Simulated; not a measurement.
# Debugging a many-body input for KLaMgWO6 (F-43m)

What is wrong with this input for KLaMgWO6 (F-43m)?

Main program and level: unnamed code; G0W0 on PBE, plane waves, PAW; PAW set soft_1.

### 1. The starting structure

Symmetry: F-43m, No. 216, cubic system. The conventional cell has a = 7.993 Å, b = 7.993 Å, c = 7.993 Å, α = 90.00°, β = 90.00°, γ = 90.00°. Nearest to K lie 12 O at 2.83 Å. Nearest to La lie 12 O at 2.83 Å. Nearest to Mg lie 6 O at 2.06 Å. Nearest to W lie 6 O at 1.94 Å. O has 1 W at 1.94 Å and 1 Mg at 2.06 Å and 2 La at 2.83 Å and 2 K at 2.83 Å nearest. Farther neighbours and most contacts between anions are not listed.

The cell and positions are those that the Materials Project relaxed with its own functionals (PBE, PBE+U or r2SCAN), kept fixed. Spin-orbit coupling is left out unless a step names it.

### 2. First try

The input, input.yaml:

```yaml
crystal:
  lattice:
    - [0.0, 3.99643456, 3.99643456]
    - [3.99643456, 0.0, 3.99643456]
    - [3.99643456, 3.99643456, 0.0]
  atoms:
    - { symbol: K, position: [0.75, 0.75, 0.75] }
    - { symbol: La, position: [0.25, 0.25, 0.25] }
    - { symbol: Mg, position: [0.0, 0.0, 0.0] }
    - { symbol: W, position: [0.5, 0.5, 0.5] }
    - { symbol: O, position: [0.74286857, 0.25713143, 0.25713143] }
    - { symbol: O, position: [0.25713143, 0.74286857, 0.74286857] }
    - { symbol: O, position: [0.74286857, 0.74286857, 0.25713143] }
    - { symbol: O, position: [0.25713143, 0.25713143, 0.74286857] }
    - { symbol: O, position: [0.25713143, 0.74286857, 0.25713143] }
    - { symbol: O, position: [0.74286857, 0.25713143, 0.74286857] }
kpoints:
  mp_grid: { grid: [2, 2, 2] }
hamiltonian:
  xc: pbe
  pseudopotentials: { kind: paw, paw: { folder: soft_1 } }
scf:
  occupations: { method: fermi_dirac, width: 1.0 }
gw:
  n_empty_bands: 134
  ecut_chi: 60
  qp_bands: [v3, c3]
  qp_kpoints: band_edges
  screening: { model: contour_deformation }
```

The run is started by

```sh
$ dft run input.yaml --threads 2 --pin off --max-ram 92160MiB --backend cuda --events-out ev --progress --plain --runs-dir out --devices 1 --max-vram 13GiB
```

Numbers of over 12 decimals in the logs are rounded to 6 here.

What it wrote:

```text
band count auto-derived: 70 (N_el = 80.0; filled up to band 40; 50 by the electrons, moments and atoms)
GPUs: using 1 of 1 available (devices: 1).
Engine: dft, x86_64-unknown-linux-gnu
Pseudopotentials: kind: paw
Pseudopotential: K, paw, valence charge 9, recommended cutoff 420 eV (normal), soft_1/K.paw
Pseudopotential: La, paw, valence charge 11, recommended cutoff 420 eV (normal), soft_1/La.paw
Pseudopotential: Mg, paw, valence charge 10, recommended cutoff 420 eV (normal), soft_1/Mg.paw
Pseudopotential: W, paw, valence charge 14, recommended cutoff 420 eV (normal), soft_1/W.paw
Pseudopotential: O, paw, valence charge 6, recommended cutoff 420 eV (normal), soft_1/O.paw
Functional definition: PBE
  parameter kappa = 0.804
  parameter beta = 0.066725
  exchange = pbe_x(kappa = kappa, mu = beta*pi^2/3)
  correlation = pbe_c(beta = beta)
device memory: the entry about to start is reckoned to put 2.4 GiB on a device that reports 50.0 GiB free (of which the cap on the GPU budget leaves the run 13.0 GiB)
GPU FFT provider: cuFFT
GPU libraries: cuBLAS 13.8.2, cuFFT 12.4.0, cuSOLVER 12.3.4
Crystal: 10 atoms, lattice volume = 127.658 Å³
Basis set: ecut = 420 eV, 2445 PW (Γ)
Bands: 70, of which v1, the nominal top of the filled ones, is band 40 counted from 1 (39 counted from 0)
Symmetry: 24 space group operations
Space group: F-43m (ITA 216), of the structure as read, at distance tolerance 5.0e-5 Å
k-points: 3 of 8
Non-local potential: K, projectors of the file, l = 0: 3, l = 1: 2, l = 2: 2
Non-local potential: La, projectors of the file, l = 0: 3, l = 1: 2, l = 2: 2, l = 3: 3
Non-local potential: Mg, projectors of the file, l = 0: 3, l = 1: 2, l = 2: 1
Non-local potential: W, projectors of the file, l = 0: 3, l = 1: 2, l = 2: 2, l = 3: 1
Non-local potential: O, projectors of the file, l = 0: 2, l = 1: 2, l = 2: 1
PAW form: soft (Blöchl's): semilocal exchange-correlation on the pseudo side does not see the compensation charge
PAW one-centre angular grid: K, 110 points (default); XC on 64 Gauss nodes
PAW one-centre angular grid: La, 590 points (default); XC on 64 Gauss nodes
PAW one-centre angular grid: Mg, 110 points (default); XC on 64 Gauss nodes
PAW one-centre angular grid: W, 590 points (default); XC on 64 Gauss nodes
PAW one-centre angular grid: O, 110 points (default); XC on 64 Gauss nodes
Initial density: superposition of atomic densities (chi_scale 0.1, normalization cell, long waves kept (reshape's long-wave potential 0.01 eV rms))
Initial wavefunctions: pseudopotential atomic-orbital guess
GPU buffer pool allocated for 64000 grid points (all kernels)
GPU transforms: local potential and band sums: pruned to the plane-wave sphere, on 40×40×40
Functional: x = pbe(κ = 0.804, μ = 0.219515), c = pbe(β = 0.066725)
SCF iter   1: F=—  HF=-23525.218885 eV  |F-HF|=—  |Δ(HF+E_count)|=         —  Δρ=2.31e-1  dr2=1.14e2  ethr=3.10e-3  ⟨swp⟩=8.3  Hψ=944  notcnv=0
preconditioner: auto → Kerker (q_TF=auto, 2.524 Å⁻¹)  [metal: Δε(μ)=1.737 eV  Ē_g=14.935 eV  σ=1.000 eV  W_gap=0.41  n_scr=26 (ndim 8)  ℏωp=25.5 eV  f_vac=0.000  D(μ)=5.46/eV (n_scr^D=58)]
SCF iter   2: F=—  HF=-23519.865259 eV  |F-HF|=—  |Δ(HF+E_count)|=    5.35e0  Δρ=1.29e-1  dr2=3.84e1  ethr=3.10e-3  ⟨swp⟩=2.3  Hψ=375  notcnv=0
preconditioner: auto → Resta (q_TF=auto, 2.524 Å⁻¹)  ε∞=3.8  [insulator: Δε(μ)=2.791 eV  Ē_g=15.119 eV  σ=1.000 eV  W_gap=0.60  n_scr=26 (ndim 8)  ℏωp=25.5 eV  f_vac=0.000  D(μ)=3.94/eV (n_scr^D=26)  ε∞_Penn≈3.8]
SCF iter   3: F=—  HF=-23516.800403 eV  |F-HF|=—  |Δ(HF+E_count)|=    3.06e0  Δρ=4.07e-2  dr2=2.97e0  ethr=3.10e-3  ⟨swp⟩=2.0  Hψ=387  notcnv=0
SCF iter   4: F=—  HF=-23516.597358 eV  |F-HF|=—  |Δ(HF+E_count)|=   2.03e-1  Δρ=2.63e-2  dr2=1.24e0  ethr=3.10e-3  ⟨swp⟩=1.0  Hψ=243  notcnv=0
SCF iter   5: F=—  HF=-23516.425164 eV  |F-HF|=—  |Δ(HF+E_count)|=   1.72e-1  Δρ=4.74e-3  dr2=4.25e-2  ethr=1.55e-3  ⟨swp⟩=1.0  Hψ=210  notcnv=0
SCF iter   6: F=—  HF=-23516.421594 eV  |F-HF|=—  |Δ(HF+E_count)|=   3.57e-3  Δρ=2.88e-3  dr2=1.47e-2  ethr=5.31e-5  ⟨swp⟩=1.0  Hψ=210  notcnv=0
SCF iter   7: F=—  HF=-23516.419392 eV  |F-HF|=—  |Δ(HF+E_count)|=   2.20e-3  Δρ=1.14e-3  dr2=2.31e-3  ethr=1.84e-5  ⟨swp⟩=1.0  Hψ=210  notcnv=0
SCF iter   8: F=—  HF=-23516.418995 eV  |F-HF|=—  |Δ(HF+E_count)|=   3.97e-4  Δρ=3.24e-4  dr2=1.89e-4  ethr=2.89e-6  ⟨swp⟩=1.0  Hψ=210  notcnv=0
SCF iter   9: F=—  HF=-23516.418963 eV  |F-HF|=—  |Δ(HF+E_count)|=   3.21e-5  Δρ=2.36e-5  dr2=9.20e-7  ethr=2.36e-7  ⟨swp⟩=2.0  Hψ=262  notcnv=0
SCF iter  10: F=-23516.418963 eV  HF=-23516.418963 eV  |F-HF|=6.74e-9  |Δ(HF+E_count)|=   7.06e-8  Δρ=4.62e-6  dr2=2.92e-8  ethr=1.25e-10  ⟨swp⟩=5.7  Hψ=717  notcnv=0
SCF 1 converged in 10 iterations: F = -23516.418963 eV  dr2 = 2.92e-8
[...]
device memory: the entry about to start is reckoned to put 3.0 GiB on a device that reports 50.0 GiB free (of which the cap on the GPU budget leaves the run 13.0 GiB)
NSCF: frozen V_eff on 3 k-points
[...]
device memory: the entry about to start is reckoned to put 2.6 GiB on a device that reports 50.0 GiB free (of which the cap on the GPU budget leaves the run 13.0 GiB)
NSCF: frozen V_eff on 3 k-points
SCF converged after 10 iterations
Free energy (F): -23516.418963 eV
Harris-Foulkes:  -23516.418963 eV  (|F-HF|=6.74e-9)
Internal energy: -23507.516521 eV  (E = F + TS)
E sigma→0 (E₀):  -23511.967742 eV
Entropy (-TS):   -8.902442 eV (-890.244 meV/atom)
Fermi energy:    10.714482 eV
--- Per-component energies (eV) ---
  E_band       = -577.918847
  E_kinetic    = 1942.454494
  E_local      = -5250.651708  (includes V_loc(G=0)·N_el)
  E_nonlocal   = 595.022626
  E_hartree    = 1915.492621
  E_xc         = -1000.634201
  E_vxc        = -1122.228007  (∫ρ·V_xc dr)
  E_paw        = -16059.194350  (= ΣΔE_a)
  E_vpaw       = -573.508495  (= ΣTr[D̂ρ^β])
  E_aug_tail   = 0.004763  (compensation charges beyond the density's cutoff)
  E_ewald      = -5650.010765
  E_smearing   = -8.902442  (= −TS)
  E_closure    = 0.000000  (closes the sum)
  Σ components = -23516.418963   (vs F -23516.418963, Δ=0.00e0)
--- Band table (eV) ---
  k-point 0: bands = [... 36 lower, 8.3943, 8.8491, 8.8491, 8.8491, 12.2035, 12.2035, 12.2035, 13.9293, ... 26 higher]
  k-point 1: bands = [... 36 lower, 8.0851, 8.2941, 8.2941, 8.5044, 12.6080, 12.6521, 12.6521, 14.4207, ... 26 higher]
  k-point 2: bands = [... 36 lower, 7.5423, 8.0962, 8.0962, 8.8032, 12.1306, 13.2566, 13.2566, 14.3901, ... 26 higher]
```

Elapsed: 3.5 s, on 1 × NVIDIA H100 80GB HBM3 (shared by 6 runs) with 2 threads of AMD EPYC 7R13 (Zen 3), shared host; peak memory 0.99 GiB.

Q: What is the fault?

The self-consistent loop converged; the step after it was not made.

The fault: smeared occupations of electronvolts. A wide smearing fills conduction states and empties valence ones, so the start is no longer the insulator.

### 3. A better input

G0W0 replaces the xc potential by the self-energy, built once from these orbitals. Only a window of levels is corrected, while the sums run over the empty bands that the input names. This step takes PAW set soft_1 files.

input.yaml, as its differences from that of step 2:

```diff
@@ -22,6 +22,6 @@
 scf:
-  occupations: { method: fermi_dirac, width: 1.0 }
+  occupations: { method: fixed }
 gw:
-  n_empty_bands: 134
-  ecut_chi: 60
+  n_empty_bands: 325
+  ecut_chi: 108
   qp_bands: [v3, c3]
```

What it wrote:

```text
GPUs: using 1 of 1 available (devices: 1).
[...]
GPU FFT provider: cuFFT
GPU libraries: cuBLAS 13.8.2, cuFFT 12.4.0, cuSOLVER 12.3.4
Crystal: 10 atoms, lattice volume = 127.658 Å³
Basis set: ecut = 420 eV, 2445 PW (Γ)
Bands: 50, of which v1, the nominal top of the filled ones, is band 40 counted from 1 (39 counted from 0)
[... 1 set-up line as in the run before ...]
[...]
k-points: 3 of 8
[...]
GPU buffer pool allocated for 64000 grid points (all kernels)
[...]
SCF iter   1: F=—  HF=-23517.504607 eV  |F-HF|=—  |Δ(HF+E_count)|=         —  Δρ=8.32e-2  dr2=1.74e1  ethr=3.10e-3  ⟨swp⟩=4.0  Hψ=520  notcnv=0  defer=9
[...]
SCF iter  10: F=-23513.289404 eV  HF=-23513.289404 eV  |F-HF|=7.15e-9  |Δ(HF+E_count)|=   3.62e-8  Δρ=3.05e-6  dr2=1.83e-8  ethr=1.25e-10  ⟨swp⟩=9.0  Hψ=562  notcnv=0
SCF 1 converged in 10 iterations: F = -23513.289404 eV  dr2 = 1.83e-8
[...]
1    38      8.5787   -25.7171     4.8607   -20.4152  0.7219     8.1331     8.1375  root
     1    39      8.5787   -25.7171     4.8607   -20.4152  0.7219     8.1331     8.1375  root
     1    40      8.8337   -25.8364     5.0273   -20.3717  0.7169     8.3920     8.3964  root
     1    41     12.0557   -17.7900    -7.4258   -27.5607  0.7095    14.7102    14.4006  root ?
     1    42     12.1470   -17.5223    -7.5214   -27.3973  0.7094    14.8049    14.5007  root ?
     1    43     12.1470   -17.5223    -7.5214   -27.3973  0.7094    14.8049    14.5007  root ?
     2    38      8.3844   -25.9260     4.9332   -20.5171  0.7223     7.9034     7.9087  root
     2    39      8.3844   -25.9260     4.9332   -20.5171  0.7223     7.9034     7.9087  root
     2    40      9.1113   -25.9242     4.8206   -20.7169  0.7233     8.7215     8.7246  root
     2    41     11.6426   -15.2165    -5.6290   -22.4503  0.7534    13.3137    13.2474  root
     2    42     12.2982   -20.3054   -10.9252   -34.3534  0.6546    16.2205    15.4211  root ?
     2    43     12.3066   -20.3482   -10.5981   -34.0407  0.6581    16.1515    15.4010  root ?
[key lines of the parts left out:]
SCF converged after 10 iterations
Free energy (F): -23513.289404 eV
Fermi energy:    9.154347 eV
```

Wall time 10 s (1 × NVIDIA H100 80GB HBM3 (shared by 6 runs) with 2 threads); peak memory 1.2 GiB.

This step gave:

- bands summed: 365
- RPA ε∞ on this mesh (eigenvalues): 5.481, 5.481, 5.481
- plane waves in the screening matrix: 331
- q-points in the mesh: 8
- G0W0 gap on the mesh: 4.265 eV
- k of the valence top: 0, 0, 0
- k of the conduction bottom: 0, 0, 0
- starting gap on the mesh: 2.488 eV
- Z at the valence top: 0.7224
- Z at the conduction bottom: 0.7644
- least direct G0W0 gap on the computed points: 4.265 eV

The gap on the mesh goes from 2.49 eV to 4.27 eV, a correction of +1.78 eV, though a band edge has moved to another state.

### 4. What came out

```json
{
 "first try": "the many-body step was refused after 3.5 s",
 "better run": "G0W0 gap on the mesh 4.27 eV (2×2×2 mesh, 325 empty bands, screening to 108 eV, PAW set soft_1 files)"
}
```

In words: The second run differs in: empty bands, screening cutoff (eV) and smearing (eV). Bands and cutoff are finite, so the gap is not at the basis limit. The miss can reach some tenths of an eV and take either sign; the mesh is an error of its own. The 2×2×2 mesh is coarse for this cell (its supercell is 11 Å along the shortest edge). The RPA ε∞ on it, from the PBE start, is 5.48; such meshes misread the long-range screening, most where the gap is narrow. Empty 4f levels lie among the conduction bands. Their place in the start is unsure; it enters the screening, and the edge itself where they lie low. The many-body steps are scalar-relativistic: spin-orbit coupling is not in them.

[Paths, hosts, dates, memory and timing lines, banners, echoed tables and standing remarks are left out of the program output.]

[Logs are printed without paths, hosts, clocks, repeated set-up lines and the standing remarks that a program may print on its own settings, such as how far it seeks lower states.]

[Runs of the session that timed out or met a known fault of the program may be left out.]

[Cells called generated may have been cut or substituted from an entry of the Crystallography Open Database or the Materials Project.]

[Hosts, paths, dates, database ids (printed as entryN), source tags and the programs' standing remarks are cut or masked in the printed files.]
